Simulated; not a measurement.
# GaSe (model structure) sheet: optical absorption

Wanted: the polarisability per area and the absorbance of a GaSe (model structure) sheet. The cell was made here by substitution or stacking, whether or not such a phase is known.

Method: DFT, PBE, plane-wave PAW, default files, scalar-relativistic, independent-particle optical response without local fields.

Report form: the programs' logs are mostly left out.

## 1. Set-up

The cell holds 4 atoms: 2 Se and 2 Ga. Cell: a = 3.818 Å, b = 3.818 Å, c = 33.478 Å, α = 90.0°, β = 90.0°, γ = 60.0°. All S replaced by Se in a single layer of GaS. Vacuum lies along c. The height across the vacuum is the one that the program set for its solve, not the one typed.

## 2. Relaxation

The structure was built or cut out here, so it is relaxed before any spectrum is computed.

This step: DFT, PBE, plane-wave PAW, default files, scalar-relativistic, relaxation.

input.yaml

```yaml
crystal:
  lattice:
    - [3.8179626, 0.0, 0.0]
    - [1.9089813, 3.3064526, 0.0]
    - [0.0, 0.0, 20.56739631]
  atoms:
    - { symbol: Se, position: [0.0, 0.0, 0.61763827] }
    - { symbol: Se, position: [0.33333333, 0.33333333, 0.38236173] }
    - { symbol: Ga, position: [0.66666667, 0.66666667, 0.56274955] }
    - { symbol: Ga, position: [0.66666667, 0.66666667, 0.43725045] }
  periodic: [true, true, false]
kpoints:
  mp_grid: { grid: [8, 8, 1] }
scf:
  occupations: { method: fermi_dirac, width: 0.05 }
hamiltonian:
  xc: pbe
  pseudopotentials: { kind: paw }
output:
  forces: true
  stress: true
relax:
  f_tol: 0.02
  max_steps: 50
  cell: {}
```

Run with:

```
dft run input.yaml --threads 4 --pin off --max-ram 8192MiB --backend cpu --events-out ev --progress --plain --runs-dir out
```

The job ended after 7.5 s (4 threads of AMD EPYC 9R14 (Zen 4), shared host; peak memory 0.89 GiB).

With the open boundary the program solves in a cell lengthened to 33.5 Å along the normal; volumes below are of that cell.

Step by step:

| step | energy less that of the first step (eV) | largest force component (eV/Å) | volume (Å³) |
| --- | --- | --- | --- |
| 1 | 0.0000 | 0.8786 | 422.62 |
| 2 | -0.0459 | 0.2588 | 421.69 |
| 3 | -0.0498 | 0.0416 | 423.94 |
| 4 | -0.0499 | 0.0056 | 424.38 |
| 5* | -0.0499 | 0.0055 | 424.38 |

Relaxation steps marked * repeat the geometry before them on a plane-wave basis chosen anew for their cell, so energy and pressure can jump there.

The run keeps the 12 symmetry operations that it works with, so distortions that break them were not tested.

| cell as run | before | after | change |
| --- | --- | --- | --- |
| a (Å) | 3.818 | 3.826 | +0.2 % |
| b (Å) | 3.818 | 3.826 | +0.2 % |

The atoms that moved most (Å, along periodic axes as changes of fractional coordinates times the final cell, across vacuum about the mean position):

| atom | dx | dy | dz | length |
| --- | --- | --- | --- | --- |
| Ga4 | 0.000 | 0.000 | 0.060 | 0.060 |
| Ga3 | 0.000 | 0.000 | -0.060 | 0.060 |
| Se2 | 0.000 | 0.000 | 0.025 | 0.025 |
| Se1 | 0.000 | 0.000 | -0.025 | 0.025 |

Final coordinates:

```xyz
4
Lattice="3.8259 0.0000 0.0000 1.9130 3.3133 0.0000 0.0000 0.0000 33.4781" Properties=species:S:1:pos:R:3
Se    0.0000    0.0000   12.6787
Se    1.9130    1.1044    7.8887
Ga    3.8259    2.2089   11.5145
Ga    3.8259    2.2089    9.0529
```

The relaxation ends with a largest force component of 0.0055 eV/Å.

## 3. Ground state and bands

First the ground state: is it a metal or has it a gap?

This step: DFT, PBE, plane-wave PAW, default files, scalar-relativistic, ground state.

The cell differs from the one that the last finished run ended in (c 33.478 → 19.790 Å).

input.yaml

```yaml
crystal:
  lattice:
    - [3.8259006632, 0.0, 0.0]
    - [1.9129503316, 3.3133271667, 0.0]
    - [0.0, 0.0, 19.79]
  atoms:
    - { symbol: Se, position: [0.0, 0.0, 0.6210185794] }
    - { symbol: Se, position: [0.3333333333, 0.3333333333, 0.3789814206] }
    - { symbol: Ga, position: [0.6666666667, 0.6666666667, 0.5621916285] }
    - { symbol: Ga, position: [0.6666666667, 0.6666666667, 0.4378083715] }
kpoints:
  mp_grid: { grid: [8, 8, 1] }
  band_path:
    path:
      - [0.0, 0.0, 0.0]
      - [0.0, -0.5, 0.0]
      - [0.33333333, -0.33333333, 0.0]
      - [0.0, 0.0, 0.0]
    npoints: 20
scf:
  occupations: { method: fermi_dirac, width: 0.05 }
  n_extra_bands: 8
hamiltonian:
  xc: pbe
  pseudopotentials: { kind: paw }
output:
  forces: true
  stress: true
  populations: true
  write_bands: true
```

Wall time 2.6 s (4 threads); peak memory 0.76 GiB; 9.6 s of CPU time.

Read-outs, printed or worked out from the files:

- free energy: -18506.5536 eV
- Fermi energy: -0.02961 eV
- gap by band count: 1.670 eV
- electrons: 58
- symmetry operations: 12
- gap on the path: 1.667 eV
- least direct gap on the path: 1.763 eV

There is a gap, 1.67 eV on the path, so no carriers' term is needed. The cell is left with forces up to 0.01 eV/Å after its relaxation.

Electronic bands along the path, in eV, zero at the Fermi level; v1 is the highest filled band, c1 the lowest empty one:

| point | v4 | v3 | v2 | v1 | c1 | c2 | c3 | c4 |
| --- | --- | --- | --- | --- | --- | --- | --- | --- |
| Γ | -1.58 | -1.49 | -1.49 | -0.98 | 0.78 | 1.88 | 3.72 | 3.72 |
| halfway | -3.05 | -2.31 | -2.11 | -1.07 | 1.67 | 2.41 | 3.12 | 4.31 |
| M | -3.28 | -2.85 | -2.61 | -1.83 | 1.23 | 1.81 | 2.21 | 4.34 |
| halfway | -3.85 | -3.06 | -2.82 | -1.93 | 1.84 | 2.32 | 3.14 | 3.82 |
| K | -4.50 | -2.64 | -2.64 | -2.44 | 2.33 | 2.46 | 2.46 | 5.65 |
| halfway | -3.00 | -2.85 | -2.76 | -1.11 | 2.42 | 2.54 | 3.42 | 4.10 |
| Γ | -1.58 | -1.49 | -1.49 | -0.98 | 0.78 | 1.88 | 3.72 | 3.72 |

## 4. Spectrum

With the density converged, the vertical transitions are summed over the zone.

This step: DFT, PBE, plane-wave PAW, default files, scalar-relativistic, independent-particle optical response without local fields.

input.yaml, the sections that differ from step 3:

```yaml
kpoints:
  mp_grid: { grid: [8, 8, 1] }
scf:
  occupations: { method: fixed }
output:
  optics:
    e_range: [0, 15]
    de: 0.05
    sigma: 0.1
    nscf_kmesh: { grid: [15, 15, 1] }
    bands: { spectra_wanted_up_to: 15 }
# crystal, hamiltonian: as in step 3
```

It took 27 s on 4 threads; peak memory 1.3 GiB.

Numbers from this step:

| Item | Value |
| --- | --- |
| static polarisability along x | 4.942 Å |
| onset (0.5 % absorbance, or the direct gap if higher) | 2.206 eV |
| strongest absorbance peak | 4.806 eV |
| peak absorbance | 31.93 % |
| least direct gap on the mesh | 1.763 eV |
| bands summed | 82 |
| spectra valid up to | 20.39 eV |
| program's estimate of the k-sum error in Im epsilon | 0.04 % |
| electrons in the f-sum | 19.80 |

The absorbance of the free sheet, E ∥ x or y has structure finer than the step of the table below, so its rows give means over 0.5 eV, whole bins alone (the curve runs from 0 to 15 eV). Peaks (eV: height): 3.90: 25.8, 4.80: 31.9.

The absorbance of the free sheet, E ∥ x or y by photon energy; means over each step:

| photon energy (eV) | absorbance of the free sheet, E ∥ x or y (%) |
| --- | --- |
| 1.5 | 0 |
| 2.0 | 0.110 |
| 2.5 | 2.80 |
| 3.0 | 5.03 |
| 3.5 | 9.20 |
| 4.0 | 20.7 |
| 4.5 | 19.3 |
| 5.0 | 28.3 |
| 5.5 | 25.1 |
| 6.0 | 14.5 |
| 6.5 | 10.3 |
| 7.0 | 9.87 |
| 7.5 | 9.13 |
| 8.0 | 7.52 |
| 8.5 | 9.58 |
| 9.0 | 9.11 |
| 9.5 | 8.96 |
| 10.0 | 6.72 |
| 10.5 | 5.49 |
| 11.0 | 5.05 |
| 11.5 | 4.12 |
| 12.0 | 3.38 |
| 12.5 | 2.85 |
| 13.0 | 2.57 |
| 13.5 | 2.92 |
| 14.0 | 2.50 |
| 14.5 | 2.49 |

The Im polarisability per area, E ∥ x or y has structure finer than the step of the table below, so its rows give means over 0.5 eV, whole bins alone (the curve runs from 0 to 15 eV). Peaks (eV: height): 3.90: 14.5, 4.80: 16.3.

Im polarisability per area, E ∥ x or y against photon energy; means over each step:

| photon energy (eV) | Im polarisability per area, E ∥ x or y (Å) |
| --- | --- |
| 1.5 | 0 |
| 2.0 | 0.0789 |
| 2.5 | 1.80 |
| 3.0 | 2.79 |
| 3.5 | 4.64 |
| 4.0 | 10.7 |
| 4.5 | 8.82 |
| 5.0 | 13.0 |
| 5.5 | 10.1 |
| 6.0 | 4.55 |
| 6.5 | 2.79 |
| 7.0 | 2.49 |
| 7.5 | 2.12 |
| 8.0 | 1.60 |
| 8.5 | 1.97 |
| 9.0 | 1.76 |
| 9.5 | 1.64 |
| 10.0 | 1.14 |
| 10.5 | 0.872 |
| 11.0 | 0.762 |
| 11.5 | 0.590 |
| 12.0 | 0.459 |
| 12.5 | 0.370 |
| 13.0 | 0.319 |
| 13.5 | 0.351 |
| 14.0 | 0.288 |
| 14.5 | 0.277 |

The Re polarisability per area, E ∥ x or y by photon energy:

| photon energy (eV) | Re polarisability per area, E ∥ x or y (Å) |
| --- | --- |
| 0.0 | 4.94 |
| 0.5 | 5.01 |
| 1.0 | 5.23 |
| 1.5 | 5.67 |
| 2.0 | 6.64 |
| 2.5 | 7.45 |
| 3.0 | 7.63 |
| 3.5 | 10.9 |
| 4.0 | 2.72 |
| 4.5 | 7.96 |
| 5.0 | -1.16 |
| 5.5 | -5.03 |
| 6.0 | -5.26 |
| 6.5 | -2.85 |
| 7.0 | -2.95 |
| 7.5 | -2.70 |
| 8.0 | -1.70 |
| 8.5 | -1.73 |
| 9.0 | -1.53 |
| 9.5 | -1.62 |
| 10.0 | -2.03 |
| 10.5 | -1.64 |
| 11.0 | -1.48 |
| 11.5 | -1.40 |
| 12.0 | -1.22 |
| 12.5 | -1.12 |
| 13.0 | -0.919 |
| 13.5 | -0.859 |
| 14.0 | -0.783 |
| 14.5 | -0.729 |
| 15.0 | -0.671 |

## 5. Static response with local fields

A static field by perturbation theory: the induced potential is included, and the Born charges come with it.

This step: DFT, PBE, plane-wave PAW, default files, scalar-relativistic, static field response by perturbation theory with local fields.

input.yaml, the sections that differ from step 4:

```yaml
crystal:
  lattice:
    - [3.8259006632, 0.0, 0.0]
    - [1.9129503316, 3.3133271667, 0.0]
    - [0.0, 0.0, 19.79]
  atoms:
    - { symbol: Se, position: [0.0, 0.0, 0.6210185794] }
    - { symbol: Se, position: [0.3333333333, 0.3333333333, 0.3789814206] }
    - { symbol: Ga, position: [0.6666666667, 0.6666666667, 0.5621916285] }
    - { symbol: Ga, position: [0.6666666667, 0.6666666667, 0.4378083715] }
  periodic: [true, true, false]
dielectric: {}
# kpoints, scf, hamiltonian: as in step 4
# output: removed
```

Elapsed: 53 s, on 4 threads; peak memory 2.1 GiB; 3.2 min of CPU time.

Numbers from this step:

| Property | Result |
| --- | --- |
| static polarisability along x | 4.567 Å |

Polarisability per area with local fields (Å):

```
4.57 0.00 0.00
0.00 4.57 0.00
0.00 0.00 0.54
```

Diagonal elements. Born, by row:

| atom | Z*xx (e) | Z*yy (e) | Z*zz (e) |
| --- | --- | --- | --- |
| Se1 | -2.352 | -2.352 | -0.147 |
| Se2 | -2.352 | -2.352 | -0.147 |
| Ga3 | 2.352 | 2.352 | 0.147 |
| Ga4 | 2.352 | 2.352 | 0.147 |

The principal values of the polarisability per area with local fields are 0.54, 4.57 and 4.57 Å.

## 6. Results

```
gap on the path                                                   : 1.67 eV
least direct gap on the path                                      : 1.76 eV
static polarisability along x                                     : 4.94 Å
onset (0.5 % absorbance, or the direct gap if higher)             : 2.21 eV
strongest absorbance peak                                         : 4.81 eV
peak absorbance                                                   : 31.9 %
static polarisability along x (static response with local fields) : 4.57 Å
```

What this shows: At this level (PBE, independent particles) the GaSe sheet has a static in-plane polarisability of 4.94 Å (4.57 Å with local fields) and absorbs 1.1 % of green light at normal incidence. The gap is indirect (1.67 eV), so absorption without phonons can begin only at the direct gap of 1.76 eV. The absorbance passes 0.5 % only at 2.21 eV, 0.44 eV above the least direct gap: the lowest transitions are weak or forbidden for this polarisation, or few states take part. In the base run the highest peak of the absorbance is 31.9 % of normally incident light, at 4.81 eV (E ∥ x, up to 15 eV). With local fields and the functional's kernel the static response is 4.57 against 4.94 for independent particles (-8 %). In the base spectrum excitons and phonon-assisted transitions are missing, and so are local fields; PBE gaps are as a rule too small, which pulls the onset down and the polarisability up. In the base run ε includes the program's bounded estimate of what the bands above those summed add. In the base run the cell is 19.8 Å high, and the in-plane polarisability is (ε − 1) times that height over 4π; a run in another cell uses its own height. Besides steps told in other documents, this task had 1 step that the program refused or didn't finish; those not told in a step above aren't shown.

[Logs are printed without paths, hosts, clocks, repeated set-up lines and the standing remarks that a program may print on its own settings, such as how far it seeks lower states.]

[Hosts, paths, dates, database ids (printed as entryN), source tags and the programs' standing remarks are cut or masked in the printed files.]
